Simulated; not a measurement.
## Charge state −1 of Ni_C in C (Fd-3m)

How does the lattice of C (Fd-3m) respond to Ni_C at charge −1, and which states lie at the filling edge? The model is a cell of 128 host atoms with 1 C taken out and 1 Ni put in.

Calculated with an electronic-structure code; plane-wave PAW DFT, PBEsol; relaxation and single points of a defect supercell at fixed charge in a uniform background.

## Step 1: Starting point

The cell holds 128 atoms: 127 C and 1 Ni. Its edges and angles: a = 10.052 Å, b = 10.052 Å, c = 10.052 Å, α = 60.0°, β = 60.0°, γ = 60.0°. It derives from C (space group Fd-3m). Nearest the centre at fractional (0.500, 0.500, 0.500): Ni85 at 0.00 Å, C86 at 1.54 Å, C54 at 1.54 Å, C78 at 1.54 Å, C84 at 1.54 Å, C53 at 2.51 Å, C55 at 2.51 Å, C83 at 2.51 Å. The cell carries charge −1.

Screening for the image-charge correction: ε∞ = 5.87, ε0 = 5.87, from a response run on this crystal (DFPT, PBEsol) at that run's own cell.

The cell's shortest repeat is 10.1 Å.

The total moment is held at 1 μB.

## Step 2: Geometry, PBEsol

Random displacements of about 0.05 Å break the site symmetry at the start, so that the relaxation can reach a distorted minimum if there is one. Forces are taken at one point at (¼, ¼, ¼). The cell holds 1 electron more than the neutral one, with a uniform background that keeps it neutral on the whole. The electron count is odd, so at least one spin is unpaired; this run locks the moment at 1 μB.

Contents of qm1_M1.relax/input.yaml:

```yaml
crystal:
  lattice:
    - [0.0, 1.77688093, 1.77688093]
    - [1.77688093, 0.0, 1.77688093]
    - [1.77688093, 1.77688093, 0.0]
  atoms:
    - { symbol: C, position: [0.0, 0.0, 0.0] }
    - { symbol: C, position: [0.25, 0.25, 0.25] }
  supercell: [4, 4, 4]
  defects: [{ substitution: { at: 84, symbol: Ni } }]
total_charge: -1
basis:
  ecutwfc: 420
  xc_grid: 2
hamiltonian:
  xc: pbesol
  pseudopotentials: { kind: paw, paw: { folder: soft_1 }, xc_functional: pbe }
kpoints:
  mp_grid: { grid: [1, 1, 1], shift: [0.25, 0.25, 0.25] }
magnetization:
  spin_polarized: true
  initial_magnetization: 1
  spin_locking: { lock_magnetization: hard }
scf:
  occupations: { method: fixed }
  max_iter: 60
output:
  forces: true
  charged_corrections: { epsilon: 5.87, static_epsilon: 5.87 }
relax:
  f_tol: 0.02
  max_steps: 80
  random_displacement: { amplitude: 0.05, seed: 2067 }
checkpoint:
  write: "../qm1_M1.relax.run"
  compress: false
  write_wavefunctions: true
  write_every: 100000
```

Command:

```sh
dft run input.yaml --threads 4 --pin off --max-ram 7536MiB --backend cpu --events-out ev --progress --plain --runs-dir out
```

Numbers of over 12 decimals in the logs are rounded to 6 here.

The program printed:

```text
[... repeated set-up lines and file paths are left out, and long positions are rounded to six places ...]
Engine: dft, aarch64-unknown-linux-gnu
Pseudopotentials: kind: paw
Pseudopotential: C, paw, valence charge 4, recommended cutoff 420 eV (normal), soft_1/C.paw
Pseudopotential: Ni, paw, valence charge 18, recommended cutoff 420 eV (normal), soft_1/Ni.paw
Functional definition: PBEsol
  exchange = pbesol_x
  correlation = pbesol_c
Crystal: 128 atoms, lattice volume = 718.100 Å³
Basis set: ecut = 420 eV, 14163 PW (Γ), exchange–correlation on 144×144×144 points (8 copies of the dense FFT grid, shifted against one another)
Bands: 392, of which v1, the nominal top of the filled ones, is band 264 counted from 1 (263 counted from 0)
Symmetry: 1 space group operations
k-points: 1
Non-local potential: C, projectors of the file, l = 0: 2, l = 1: 2, l = 2: 1
Non-local potential: Ni, projectors of the file, l = 0: 3, l = 1: 2, l = 2: 3, l = 3: 1
PAW form: soft (Blöchl's): semilocal exchange-correlation on the pseudo side does not see the compensation charge
PAW frozen core: C, regenerated for the run's functional, and the local potential with it (the file was generated under x = pbe(κ = 0.804, μ = 0.219515), c = pbe(β = 0.066725))
PAW frozen core: Ni, regenerated for the run's functional, and the local potential with it (the file was generated under x = pbe(κ = 0.804, μ = 0.219515), c = pbe(β = 0.066725))
PAW one-centre angular grid: C, 110 points (default); XC on 64 Gauss nodes
PAW one-centre angular grid: Ni, 590 points (default); XC on 64 Gauss nodes
Initial density: superposition of atomic densities (chi_scale 0.1, normalization cell, long waves kept (reshape's long-wave potential 0.37 eV rms))
Starting moments: Σ|m| = 1 μB on 128 of 128 sites
Initial wavefunctions: pseudopotential atomic-orbital guess
Functional: x = pbesol(κ = 0.804, μ = 0.123457), c = pbesol(β = 0.046)
SCF iter   1: F=—  HF=-37141.367083 eV  |F-HF|=—  |Δ(HF+E_count)|=         —  Δρ=8.21e-2 (↑8.21e-2 ↓8.01e-2)  dr2=2.02e2  dr2_m=2.86e-2  M=1.000 μB ∫|m|=1.002 μB  β_m=0.30  ethr=3.10e-3  ⟨swp⟩=5.0  Hψ=2614  notcnv=0  defer=248
preconditioner: auto → Resta (q_TF=auto, 2.591 Å⁻¹)  ε∞=4.4  [insulator: Δε(μ)=0.316 eV  Ē_g=17.214 eV  n_scr=180 (ndim 8)  ℏωp=31.6 eV  f_vac=0.000  ε∞_Penn≈4.4]
spin=Collinear: Resta preconditioning applied to the charge; magnetization (m = ρ↑ − ρ↓) channel mixes plain (no charge-response kernel on spin).
SCF iter   2: F=—  HF=-37113.248395 eV  |F-HF|=—  |Δ(HF+E_count)|=    2.81e1  Δρ=5.71e-2 (↑5.42e-2 ↓5.71e-2)  dr2=6.00e1  dr2_m=2.14e-1  M=1.000 μB ∫|m|=1.013 μB  β_m=0.39  ethr=3.10e-3  ⟨swp⟩=4.0  Hψ=1361  notcnv=0  defer=250
SCF iter   3: F=—  HF=-37099.972144 eV  |F-HF|=—  |Δ(HF+E_count)|=    1.33e1  Δρ=3.64e-2 (↑3.64e-2 ↓3.50e-2)  dr2=2.96e1  dr2_m=5.91e-2  M=1.000 μB ∫|m|=1.024 μB  β_m=0.51  ethr=3.10e-3  ⟨swp⟩=4.0  Hψ=1341  notcnv=0  defer=249
SCF iter   4: F=—  HF=-37090.991562 eV  |F-HF|=—  |Δ(HF+E_count)|=    8.98e0  Δρ=1.33e-2 (↑1.33e-2 ↓1.29e-2)  dr2=3.54e0  dr2_m=4.49e-2  M=1.000 μB ∫|m|=1.205 μB  β_m=0.48  ethr=3.10e-3  ⟨swp⟩=3.0  Hψ=1345  notcnv=0  defer=247
SCF iter   5: F=—  HF=-37090.742148 eV  |F-HF|=—  |Δ(HF+E_count)|=   2.49e-1  Δρ=5.51e-3 (↑5.51e-3 ↓5.05e-3)  dr2=5.53e-1  dr2_m=2.83e-3  M=1.000 μB ∫|m|=1.076 μB  β_m=0.44  ethr=6.72e-4  ⟨swp⟩=3.0  Hψ=1333  notcnv=0  defer=253
SCF iter   6: F=—  HF=-37090.696329 eV  |F-HF|=—  |Δ(HF+E_count)|=   4.58e-2  Δρ=3.23e-3 (↑3.23e-3 ↓2.56e-3)  dr2=1.19e-1  dr2_m=4.75e-3  M=1.000 μB ∫|m|=1.101 μB  β_m=0.56  ethr=1.05e-4  ⟨swp⟩=3.0  Hψ=1071  notcnv=0  defer=253
SCF iter   7: F=—  HF=-37090.720895 eV  |F-HF|=—  |Δ(HF+E_count)|=   2.46e-2  Δρ=2.25e-3 (↑1.92e-3 ↓2.25e-3)  dr2=6.86e-2  dr2_m=3.49e-3  M=1.000 μB ∫|m|=1.154 μB  β_m=0.66  ethr=2.27e-5  ⟨swp⟩=3.0  Hψ=1077  notcnv=0  defer=253
SCF iter   8: F=—  HF=-37090.742213 eV  |F-HF|=—  |Δ(HF+E_count)|=   2.13e-2  Δρ=2.20e-3 (↑2.20e-3 ↓8.27e-4)  dr2=2.28e-2  dr2_m=1.17e-2  M=1.000 μB ∫|m|=1.391 μB  β_m=0.83  ethr=1.30e-5  ⟨swp⟩=3.0  Hψ=1205  notcnv=0  defer=253
SCF iter   9: F=—  HF=-37090.760197 eV  |F-HF|=—  |Δ(HF+E_count)|=   1.80e-2  Δρ=1.98e-3 (↑1.53e-3 ↓1.98e-3)  dr2=1.72e-2  dr2_m=1.55e-2  M=1.000 μB ∫|m|=1.658 μB  β_m=0.79  ethr=4.32e-6  ⟨swp⟩=3.0  Hψ=1076  notcnv=0  defer=253
SCF iter  10: F=-37090.733744 eV  HF=-37090.776626 eV  |F-HF|=4.29e-2  |Δ(HF+E_count)|=   1.64e-2  Δρ=1.59e-3 (↑1.53e-3 ↓1.59e-3)  dr2=4.34e-2  dr2_m=1.35e-3  M=1.000 μB ∫|m|=1.798 μB  β_m=0.76  ethr=3.27e-6  ⟨swp⟩=4.0  Hψ=1301  notcnv=0  defer=253
SCF iter  11: F=-37090.699791 eV  HF=-37090.774122 eV  |F-HF|=7.43e-2  |Δ(HF+E_count)|=   2.50e-3  Δρ=2.46e-3 (↑2.46e-3 ↓2.23e-3)  dr2=7.71e-2  dr2_m=9.17e-3  M=1.000 μB ∫|m|=1.877 μB  β_m=0.52  ethr=3.27e-6  ⟨swp⟩=4.0  Hψ=1296  notcnv=0  defer=253
SCF iter  12: F=-37090.764816 eV  HF=-37090.772147 eV  |F-HF|=7.33e-3  |Δ(HF+E_count)|=   1.98e-3  Δρ=6.78e-4 (↑6.78e-4 ↓6.20e-4)  dr2=7.29e-3  dr2_m=3.01e-4  M=1.000 μB ∫|m|=1.809 μB  β_m=0.76  ethr=3.27e-6  ⟨swp⟩=3.0  Hψ=1215  notcnv=0  defer=253
SCF iter  13: F=-37090.770568 eV  HF=-37090.771340 eV  |F-HF|=7.73e-4  |Δ(HF+E_count)|=   8.07e-4  Δρ=2.29e-4 (↑1.71e-4 ↓2.29e-4)  dr2=8.12e-4  dr2_m=1.88e-5  M=1.000 μB ∫|m|=1.796 μB  β_m=0.83  ethr=1.38e-6  ⟨swp⟩=2.5  Hψ=1202  notcnv=0  defer=245
SCF iter  14: F=-37090.771106 eV  HF=-37090.771150 eV  |F-HF|=4.33e-5  |Δ(HF+E_count)|=   1.90e-4  Δρ=1.27e-4 (↑1.27e-4 ↓4.86e-5)  dr2=8.70e-5  dr2_m=3.70e-5  M=1.000 μB ∫|m|=1.801 μB  β_m=0.89  ethr=1.54e-7  ⟨swp⟩=2.0  Hψ=1072  notcnv=0  defer=245
SCF iter  15: F=-37090.771164 eV  HF=-37090.771175 eV  |F-HF|=1.14e-5  |Δ(HF+E_count)|=   2.55e-5  Δρ=7.56e-5 (↑2.54e-5 ↓7.56e-5)  dr2=2.79e-5  dr2_m=1.32e-5  M=1.000 μB ∫|m|=1.789 μB  β_m=0.94  ethr=1.65e-8  ⟨swp⟩=3.0  Hψ=1159  notcnv=0  defer=246
SCF iter  16: F=-37090.771180 eV  HF=-37090.771184 eV  |F-HF|=4.48e-6  |Δ(HF+E_count)|=   8.83e-6  Δρ=2.31e-5 (↑2.31e-5 ↓1.79e-5)  dr2=5.91e-6  dr2_m=1.26e-6  M=1.000 μB ∫|m|=1.792 μB  β_m=0.88  ethr=1.90e-9  ⟨swp⟩=4.0  Hψ=1934  notcnv=0
SCF iter  17: F=-37090.771184 eV  HF=-37090.771184 eV  |F-HF|=4.15e-7  |Δ(HF+E_count)|=   1.21e-7  Δρ=9.99e-6 (↑2.41e-6 ↓9.99e-6)  dr2=6.61e-7  dr2_m=1.88e-7  M=1.000 μB ∫|m|=1.792 μB  β_m=0.93  ethr=1.12e-9  ⟨swp⟩=3.5  Hψ=1847  notcnv=0
SCF iter  18: F=-37090.771184 eV  HF=-37090.771184 eV  |F-HF|=6.98e-8  |Δ(HF+E_count)|=   5.21e-8  Δρ=3.03e-6 (↑2.30e-6 ↓3.03e-6)  dr2=1.08e-7  dr2_m=2.59e-8  M=1.000 μB ∫|m|=1.792 μB  ethr=1.25e-10  ⟨swp⟩=3.0  Hψ=1846  notcnv=0
[...]
relax step   8: F+E_penalty+E_count = -37104.38131546 eV  Δ(F+E_penalty+E_count) = -3.283e-2 eV  max|allowed force component| = 3.402e-1 eV/Å  Δτ_max = 0.0420 Å  (12 SCF iters, accepted)
relax step   9: F+E_penalty+E_count = -37104.38622119 eV  Δ(F+E_penalty+E_count) = -4.906e-3 eV  max|allowed force component| = 1.769e-1 eV/Å  Δτ_max = 0.0168 Å  (8 SCF iters, dr2 threshold 6.47e-5 eV, accepted)
relax step  10: F+E_penalty+E_count = -37104.38813632 eV  Δ(F+E_penalty+E_count) = -1.915e-3 eV  max|allowed force component| = 9.868e-2 eV/Å  Δτ_max = 0.0066 Å  (6 SCF iters, dr2 threshold 8.47e-6 eV, accepted)
relax step  11: F+E_penalty+E_count = -37104.38868249 eV  Δ(F+E_penalty+E_count) = -5.462e-4 eV  max|allowed force component| = 2.894e-2 eV/Å  Δτ_max = 0.0032 Å  (6 SCF iters, dr2 threshold 2.63e-6 eV, accepted)
SCF iter   1: F=—  HF=-37104.389572 eV  |F-HF|=—  |Δ(HF+E_count)|=         —  Δρ=1.63e-4 (↑1.63e-4 ↓1.26e-4)  dr2=5.23e-4  dr2_m=2.49e-5  M=1.000 μB ∫|m|=1.143 μB  β_m=0.30  ethr=4.63e-7  ⟨swp⟩=5.0  Hψ=1486  notcnv=0  defer=253
SCF iter   2: F=—  HF=-37104.389498 eV  |F-HF|=—  |Δ(HF+E_count)|=   7.45e-5  Δρ=7.59e-5 (↑7.59e-5 ↓6.63e-5)  dr2=5.42e-5  dr2_m=1.16e-5  M=1.000 μB ∫|m|=1.143 μB  β_m=0.37  ethr=9.92e-8  ⟨swp⟩=2.0  Hψ=834  notcnv=0  defer=242
SCF iter   3: F=—  HF=-37104.388794 eV  |F-HF|=—  |Δ(HF+E_count)|=   7.04e-4  Δρ=3.70e-5 (↑3.69e-5 ↓3.70e-5)  dr2=1.16e-5  dr2_m=3.21e-6  M=1.000 μB ∫|m|=1.143 μB  β_m=0.50  ethr=1.03e-8  ⟨swp⟩=2.0  Hψ=1069  notcnv=0  defer=242
SCF iter   4: F=—  HF=-37104.388796 eV  |F-HF|=—  |Δ(HF+E_count)|=   1.45e-6  Δρ=3.86e-5 (↑2.93e-5 ↓3.86e-5)  dr2=1.90e-5  dr2_m=7.36e-7  M=1.000 μB ∫|m|=1.143 μB  β_m=0.42  ethr=2.21e-9  ⟨swp⟩=3.0  Hψ=1080  notcnv=0  defer=242
SCF iter   5: F=—  HF=-37104.388794 eV  |F-HF|=—  |Δ(HF+E_count)|=   2.02e-6  Δρ=4.29e-6 (↑3.17e-6 ↓4.29e-6)  dr2=2.41e-7  dr2_m=1.95e-8  M=1.000 μB ∫|m|=1.143 μB  β_m=0.57  ethr=2.21e-9  ⟨swp⟩=3.0  Hψ=1074  notcnv=0  defer=242
iter 6 did not close the SCF: its close was put off for a magnetic moment that had not settled (scf_convergence_deferred on its scf_iter line)
SCF iter   6: F=-37104.388793 eV  HF=-37104.388793 eV  |F-HF|=2.03e-8  |Δ(HF+E_count)|=   1.23e-8  Δρ=1.66e-6 (↑1.66e-6 ↓9.61e-7)  dr2=3.48e-8  dr2_m=3.84e-9  M=1.000 μB ∫|m|=1.143 μB  β_m=0.64  ethr=1.90e-11  ⟨swp⟩=4.0  Hψ=1869  notcnv=0
iter 7 did not close the SCF: its close was put off for a magnetic moment that had not settled (scf_convergence_deferred on its scf_iter line)
SCF iter   7: F=-37104.388793 eV  HF=-37104.388793 eV  |F-HF|=5.31e-10  |Δ(HF+E_count)|=  5.75e-10  Δρ=6.41e-7 (↑6.41e-7 ↓4.80e-7)  dr2=2.04e-9  dr2_m=1.49e-9  M=1.000 μB ∫|m|=1.143 μB  β_m=0.82  ethr=6.60e-12  ⟨swp⟩=2.0  Hψ=1862  notcnv=0
SCF iter   8: F=-37104.388794 eV  HF=-37104.388794 eV  |F-HF|=2.84e-10  |Δ(HF+E_count)|=   2.85e-9  Δρ=2.82e-7 (↑2.68e-7 ↓2.82e-7)  dr2=1.78e-10  dr2_m=4.42e-10  M=1.000 μB ∫|m|=1.143 μB  ethr=1.00e-12  ⟨swp⟩=1.0  Hψ=1862  notcnv=0
SCF 12 converged in 8 iterations: F = -37104.388794 eV  dr2 = 1.78e-10
relax step  12: F+E_penalty+E_count = -37104.38879350 eV  Δ(F+E_penalty+E_count) = -1.110e-4 eV  max|allowed force component| = 1.004e-2 eV/Å  Δτ_max = 0.0021 Å  (8 SCF iters, accepted)
NSCF: frozen V_eff on 1 k-points
the band table was solved once a step of the walk had ended and its energy, with any forces and stress, was formed, with the checks that follow a solve (3503 applications of the Hamiltonian). They found nothing against the state; [...]
SCF converged after 8 iterations
Stability checked in part: among states of this total moment the steps that led to this state did not find it unstable. No probe was made; neither looks for a lower state of another moment (fixed_total_moment; see scf.lower_state_search)
Magnetization: 1.0000 μB (264.0000 up, 263.0000 down)
Absolute magnetization: 1.1455 μB (∫|ρ↑−ρ↓|, with the PAW one-centre terms)
Spin contamination: 0.0048 ħ² per cell (⟨S²⟩ above its minimum at these occupations)
Per-site moments (μB) at R_I (Å): [(-3.260319964356536e-5, 0.634558), (0.000245148, 0.634342), (-4.68665640438033e-5, 0.634342), [... 125 left out ...]
Free energy (F): -37104.388794 eV
Harris-Foulkes:  -37104.388794 eV  (|F-HF|=2.84e-10)
Internal energy: -37104.388794 eV  (E = F + TS)
E sigma→0 (E₀):  -37104.388794 eV
Fermi energy:    16.184776 (↑ 16.184776, ↓ 15.980482) eV
--- Per-component energies (eV) ---
  E_band       = 2012.904169
  E_kinetic    = 11847.249830
  E_local      = -11546.027900  (includes V_loc(G=0)·N_el)
  E_nonlocal   = 2812.507814
  E_hartree    = 4071.374378
  E_xc         = -6162.267795
  E_vxc        = -7642.465402  (∫ρ·V_xc dr)
  E_paw        = -13832.724681  (= ΣΔE_a)
  E_vpaw       = -1601.111664  (= ΣTr[D̂ρ^β])
  E_aug_tail   = 0.003483  (compensation charges beyond the density's cutoff)
  E_ewald      = -24297.380974
  E_core_change = 2.877051  (= ΣΔE_core)
  E_smearing   = -0.000000  (= −TS)
  E_closure    = -0.000000  (closes the sum)
  E_deformation_potential = -22.051288  (in the stress; not in F)
  Σ components = -37104.388794   (vs F -37104.388794, Δ=0.00e0)
--- Forces (eV/Å), atoms counted from 1 ---
  atom   1  C      0.00027838     0.00046089    -0.00050975
  atom   2  C     -0.00062885     0.00013137     0.00022430
  [... 50 atoms left out ...]
  atom  53  C     -0.00091705    -0.00019186     0.00031951
  atom  54  C      0.00554071    -0.00245787    -0.00121332
  atom  55  C     -0.00053835    -0.00147959     0.00032747
  [... 5 atoms left out ...]
  atom  61  C     -0.00151144    -0.00027437     0.00108880
  [... 16 atoms left out ...]
  atom  78  C     -0.00503781     0.00277399    -0.00065677
  atom  79  C      0.00107909    -0.00105030     0.00169672
  [... 4 atoms left out ...]
  atom  84  C      0.00078751     0.00220409     0.00670386
  atom  85  Ni    -0.00020847     0.00515667    -0.00839406
  atom  86  C     -0.00744275    -0.01003721     0.00248063
  atom  87  C      0.00155582     0.00082632    -0.00123837
  [... 41 atoms left out ...]
  max |Σ_I F_I| component: 1.93e-5 eV/Å
--- Charged-cell corrections in eV (Makov–Payne, q = -1.000 e, ε = 5.870) ---
  F (periodic)     = -37104.388794  (uncorrected; the corrections below are reported, never added to it)
  E_corr1          = +0.395605  (monopole, q²α_M/2εL)
  F Makov-Payne    = -37103.993189  (F + E_corr1; no measured alignment; for a localised charge, not one spread in a band: unchecked)
  no potential alignment in this run, which stands beside a crystal: run the host's input off dft write-host-input, and read the two finished runs by dft place-levels (neither reads a slab, a wire or a sheet, whose cell leaves a vacuum)
--- Band table (eV) ---
  k-point 0 ↑: bands = ["-88.3302", "-49.1016", "-48.9503", "-48.7404", [... 384 left out ...] "24.6155", "24.6195", "24.6405", "24.6857"]
  k-point 0 ↓: bands = ["-87.9056", "-48.7604", "-48.5502", "-48.2379", [... 384 left out ...] "24.6234", "24.6237", "24.6453", "24.6921"]
--- Relaxed structure (12 steps of the walk, 10 accepted, 0 SCFs on fresh bases) ---
  F+E_penalty+E_count = -37104.38879350 eV   max|allowed force component| = 1.004e-2 eV/Å
  atoms:
    - { symbol: C, position: [-0.000813, 0.000501, -0.000240] }
    - { symbol: C, position: [0.061960, 0.062679, 0.062536] }
    [... 50 atoms left out ...]
    - { symbol: C, position: [0.247783, 0.499712, 0.501974] }
    - { symbol: C, position: [0.292724, 0.566733, 0.572296] }
    - { symbol: C, position: [0.245296, 0.500862, 0.752956] }
    [... 5 atoms left out ...]
    - { symbol: C, position: [0.248589, 0.749812, 0.501858] }
    [... 16 atoms left out ...]
    - { symbol: C, position: [0.565895, 0.283582, 0.566499] }
    - { symbol: C, position: [0.498212, 0.247532, 0.749769] }
    [... 4 atoms left out ...]
    - { symbol: C, position: [0.571723, 0.566760, 0.293209] }
    - { symbol: Ni, position: [0.510203, 0.491068, 0.510673] }
    - { symbol: C, position: [0.568483, 0.583318, 0.569125] }
    - { symbol: C, position: [0.499107, 0.504854, 0.750460] }
    [... 41 atoms left out ...]
```

Elapsed: 9.3 min, on 4 threads of Arm Neoverse V1, shared host; peak memory 3.4 GiB; 36 min of CPU time.

Relaxation path:

```tsv
step	energy less that of the first step (eV)	largest force component (eV/Å)
1	0.0000	11.4121
2	-10.1344	5.9050
3	-13.4674	1.3837
4	-13.5100	0.5977
5	-13.0731	3.5933
6	-13.5773	0.4549
7	-13.4566	1.5615
8	-13.6101	0.3402
9	-13.6150	0.1769
10	-13.6170	0.0987
11	-13.6175	0.0289
12	-13.6176	0.0100
```

Relaxation steps 5, 7 were tried and not accepted.

The atoms that moved most (Å, from the sites as typed, ahead of the random displacement, the mean shift of all atoms taken out):

```tsv
atom	dx	dy	dz	length
C86	0.192	0.094	0.192	0.288
C78	-0.180	0.057	-0.180	0.261
C84	-0.109	-0.067	0.097	0.161
C54	0.097	-0.067	-0.109	0.160
Ni85	0.010	0.153	0.010	0.153
C77	-0.061	0.002	-0.061	0.087
C93	0.060	0.014	0.060	0.086
C94	0.037	-0.008	0.037	0.053
```

The largest force component ends at 0.0100 eV/Å, within the tolerance of 0.02 eV/Å. The energy fell by 13.62 eV, counted from the randomly displaced start.

Neighbours of Ni85 at the end:

```tsv
atom	distance (Å)
C78	1.719
C86	1.726
C84	1.787
C54	1.788
C117	2.426
C87	2.427
C109	2.429
C79	2.430
```

[end of part 1 of 2]

[Logs are printed without paths, hosts, clocks, repeated set-up lines and the standing remarks that a program may print on its own settings, such as how far it seeks lower states.]

[Hosts, paths, dates, database ids (printed as entryN), source tags and the programs' standing remarks are cut or masked in the printed files.]

[A defect's name tells the site on which it was built; relaxed atoms can leave that site.]

[For some hosts the program warned that the k-mesh of the response run may be too coarse for force constants and the static dielectric constant; such warnings are not shown here.]
